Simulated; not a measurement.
# KMnAs: which magnetic order is lowest

A self-consistent run ends on one state, which hangs on the start. Several orders of KMnAs are therefore started and their energies compared.

Program: an electronic-structure code. Level of theory: PBE; plane-wave spin-polarised DFT, collinear, default PAW files, self-consistent single point. Results are calculated unless marked as measured.

Most raw output is cut from this account.

## 1. Set-up

The structure is tetragonal, space group P4/nmm (No. 129). The conventional cell has a = 4.372 Å, b = 4.372 Å, c = 7.975 Å, α = 90.00°, β = 90.00°, γ = 90.00°. Nearest to K lie 6 As at 3.40 to 4.13 Å and 4 Mn at 3.53 Å and 4 K at 3.94 Å. Nearest to Mn lie 4 As at 2.58 Å and 4 Mn at 3.09 Å and 4 K at 3.53 Å. As has 4 Mn at 2.58 Å and 6 K at 3.40 to 4.13 Å and 4 As at 4.12 Å nearest. Farther neighbours are not listed.

## 2. Order 1, typed as ferro ++

A self-consistent run from these starting moments shows which magnetic state they lead to.

All moments start parallel, the simplest order.

Input file input.yaml:

```yaml
crystal:
  lattice:
    - [4.371867, 0.0, 0.0]
    - [0.0, 4.371867, 0.0]
    - [0.0, 0.0, 7.974631]
  atoms:
    - { symbol: K, position: [0.5, 0.0, 0.652858] }
    - { symbol: K, position: [0.0, 0.5, 0.347142] }
    - { symbol: Mn, position: [0.5, 0.5, 0.0], spin: 3.5 }
    - { symbol: Mn, position: [0.0, 0.0, 0.0], spin: 3.5 }
    - { symbol: As, position: [0.5, 0.0, 0.170735] }
    - { symbol: As, position: [0.0, 0.5, 0.829265] }
magnetization:
  spin_polarized: true
kpoints:
  mp_grid: { grid: [8, 8, 6] }
hamiltonian:
  xc: pbe
scf:
  occupations: { method: fermi_dirac, width: 0.05 }
  lower_state_search: "off"
checkpoint:
  write: ground.run
  compress: false
  write_wavefunctions: false
  write_every: 100000
```

Command:

```sh
dft run input.yaml --threads 4 --pin off --max-ram 8192MiB --backend cpu --events-out ev --progress --plain --runs-dir out
```

It took 16 s on 4 threads of Arm Neoverse V2, shared host; peak memory 0.91 GiB.

Site moment by atom:

```tsv
atom	site moment (μB)
K1	0.04
K2	0.04
Mn3	3.65
Mn4	3.65
As5	-0.05
As6	-0.05
```

The run ends ferromagnetic, with moments up to 3.65 μB.

## 3. Order 2, typed as antiferro q=(0,1/2,0) +−+−

Wavevectors q are in fractions of the reciprocal vectors of the first cell as typed.

Now an order with opposed moments, at the same cutoff and smearing.

The cell is doubled to 12 atoms to hold this order.

input.yaml, the sections that differ from step 2:

```yaml
crystal:
  lattice:
    - [4.371867, 0.0, 0.0]
    - [0.0, 8.743734, 0.0]
    - [0.0, 0.0, 7.974631]
  atoms:
    - { symbol: K, position: [0.5, 0.0, 0.652858] }
    - { symbol: K, position: [0.5, 0.5, 0.652858] }
    - { symbol: K, position: [0.0, 0.25, 0.347142] }
    - { symbol: K, position: [0.0, 0.75, 0.347142] }
    - { symbol: Mn, position: [0.5, 0.25, 0.0], spin: 3.5 }
    - { symbol: Mn, position: [0.5, 0.75, 0.0], spin: -3.5 }
    - { symbol: Mn, position: [0.0, 0.0, 0.0], spin: 3.5 }
    - { symbol: Mn, position: [0.0, 0.5, 0.0], spin: -3.5 }
    - { symbol: As, position: [0.5, 0.0, 0.170735] }
    - { symbol: As, position: [0.5, 0.5, 0.170735] }
    - { symbol: As, position: [0.0, 0.25, 0.829265] }
    - { symbol: As, position: [0.0, 0.75, 0.829265] }
kpoints:
  mp_grid: { grid: [8, 4, 6] }
# magnetization, hamiltonian, scf, checkpoint: as in step 2
```

Run time: 38 s. Hardware: 4 threads; peak memory 2.6 GiB.

Site moment by atom:

```tsv
atom	site moment (μB)
K1	0.00
K2	0.00
K3	0.00
K4	0.00
Mn5	3.75
Mn6	-3.75
Mn7	3.75
Mn8	-3.75
As9	0.00
As10	0.00
As11	0.00
As12	0.00
```

The run ends antiferromagnetic, with moments up to 3.75 μB, 75.8 meV an atom below the first run in free energy.

## 4. Order 3, typed as antiferro +−

The density is converged from the given moments; the state reached depends on that start.

input.yaml, the sections that differ from step 3:

```yaml
crystal:
  lattice:
    - [4.371867, 0.0, 0.0]
    - [0.0, 4.371867, 0.0]
    - [0.0, 0.0, 7.974631]
  atoms:
    - { symbol: K, position: [0.5, 0.0, 0.652858] }
    - { symbol: K, position: [0.0, 0.5, 0.347142] }
    - { symbol: Mn, position: [0.5, 0.5, 0.0], spin: 3.5 }
    - { symbol: Mn, position: [0.0, 0.0, 0.0], spin: -3.5 }
    - { symbol: As, position: [0.5, 0.0, 0.170735] }
    - { symbol: As, position: [0.0, 0.5, 0.829265] }
kpoints:
  mp_grid: { grid: [8, 8, 6] }
# magnetization, hamiltonian, scf, checkpoint: as in step 3
```

The job ended after 24 s (4 threads; peak memory 0.89 GiB; 96 s of CPU time).

Site moment by atom:

```tsv
atom	site moment (μB)
K1	0.00
K2	0.00
Mn3	3.69
Mn4	-3.69
As5	0.00
As6	0.00
```

The run ends antiferromagnetic, with moments up to 3.69 μB, 143 meV an atom below the first run in free energy.

## 5. Start 4: antiferro q=(1/2,1/2,0) +−+−

The cell is doubled to 12 atoms to hold this order.

input.yaml, the sections that differ from step 4:

```yaml
crystal:
  lattice:
    - [8.743734, 0.0, 0.0]
    - [4.371867, 4.371867, 0.0]
    - [0.0, 0.0, 7.974631]
  atoms:
    - { symbol: K, position: [0.25, 0.0, 0.652858] }
    - { symbol: K, position: [0.75, 0.0, 0.652858] }
    - { symbol: K, position: [0.75, 0.5, 0.347142] }
    - { symbol: K, position: [0.25, 0.5, 0.347142] }
    - { symbol: Mn, position: [0.0, 0.5, 0.0], spin: 3.5 }
    - { symbol: Mn, position: [0.5, 0.5, 0.0], spin: -3.5 }
    - { symbol: Mn, position: [0.0, 0.0, 0.0], spin: 3.5 }
    - { symbol: Mn, position: [0.5, 0.0, 0.0], spin: -3.5 }
    - { symbol: As, position: [0.25, 0.0, 0.170735] }
    - { symbol: As, position: [0.75, 0.0, 0.170735] }
    - { symbol: As, position: [0.75, 0.5, 0.829265] }
    - { symbol: As, position: [0.25, 0.5, 0.829265] }
kpoints:
  mp_grid: { grid: [4, 8, 6] }
# magnetization, hamiltonian, scf, checkpoint: as in step 4
```

Run time: 26 s. Hardware: 4 threads; peak memory 2.2 GiB; 99 s of CPU time.

The run ends antiferromagnetic, with moments up to 3.71 μB, 98.9 meV an atom below the first run in free energy.

## 6. The states side by side

Lowest of the starts tried; no proof of the ground state. Ranking, by row:

```tsv
typed order	final state	order kept	energy over the lowest (meV an atom)	energy (meV a magnetic atom)	largest moment (μB)	net moment (μB a cell)	atoms
antiferro +-	antiferromagnetic	yes	0	0	3.692	0	6
antiferro q=(1/2,1/2,0) +-+-	antiferromagnetic	yes	44.02	132.1	3.709	0	12
antiferro q=(0,1/2,0) +-+-	antiferromagnetic	yes	67.11	201.3	3.747	0	12
ferro ++	ferromagnetic	yes	142.9	428.8	3.645	8.144	6
```

## 7. Do the couplings give these energies?

Couplings from a run on the lowest state (constrained moments), the nearest shells, then any above a tenth of the largest J:

```tsv
pair	distance (Å)	mean J (meV)	range within the shell (meV)
Mn–Mn	3.09	-60.1	0
Mn–Mn	4.37	-20.1	0
Mn–Mn	6.18	0.248	0
Mn–Mn	6.91	-0.135	0
Mn–Mn	7.97	0.00458	0
Mn–Mn	8.55	-0.0733	0
Mn–Mn	8.74	-0.0721	0
Mn–Mn	9.09	-0.0692	0
```

With E = −Σ J e·e over ordered pairs, summed pair by pair out to 11.15 Å, the orders cost (meV a magnetic atom):

```tsv
typed order	self-consistent	from the couplings
antiferro +-	0.0	0.0
antiferro q=(1/2,1/2,0) +-+-	132.1	79.3
antiferro q=(0,1/2,0) +-+-	201.3	161.1
ferro ++	428.8	487.2
```

## 8. Outcome

```json
{
  "lowest state found": "antiferromagnetic (typed antiferro +−)",
  "largest site moment in that state": "3.69 μB",
  "net moment a cell in that state": "0 μB",
  "next state": "antiferromagnetic, 132 meV a magnetic atom higher"
}
```

What this shows: Of the runs that finished, the antiferromagnetic state from the start «antiferro +−» lies lowest, with moments up to 3.69 μB, 132 meV a magnetic atom below the next, another antiferromagnetic state. The moments on Mn change by no more than 3 % between the orders, so they keep their size. A coupling run on the lowest state with moments reads a negative rotation (-0.12 meV a cell at q = (0.00, 0.00, -0.50) of its cell, a point of a coarse mesh), so another order, collinear or not, may lie lower; for orders in the ranking the self-consistent energies outweigh this reading. The couplings rank the orders as the self-consistent runs do; the largest miss is 58.4 meV, on an order at 429 meV.

To bear in mind: Only free energies at a smearing of 0.05 eV are compared; with states at the Fermi level the differences shift at zero width. Only 4 distinct collinear end states were compared; further patterns, canted and longer-period orders are not in the ranking. The cell is a computed entry of a database, at its computed volume; whether it is the phase that this substance takes at low temperature was not checked, so the results belong to this structure alone. The program's own search for lower states was off in the run that this rests on.

[Logs and program files are shortened in this print: banners, set-up blocks, solver, clock and traceback lines can be left out without a mark of their own.]

[Logs are printed without paths, hosts, clocks, repeated set-up lines and the standing remarks that a program may print on its own settings, such as how far it seeks lower states.]

[Hosts, paths, dates, database ids (printed as entryN), source tags and the programs' standing remarks are cut or masked in the printed files.]

[Where a cell is said to come from a database of computed structures, the database is the Materials Project.]
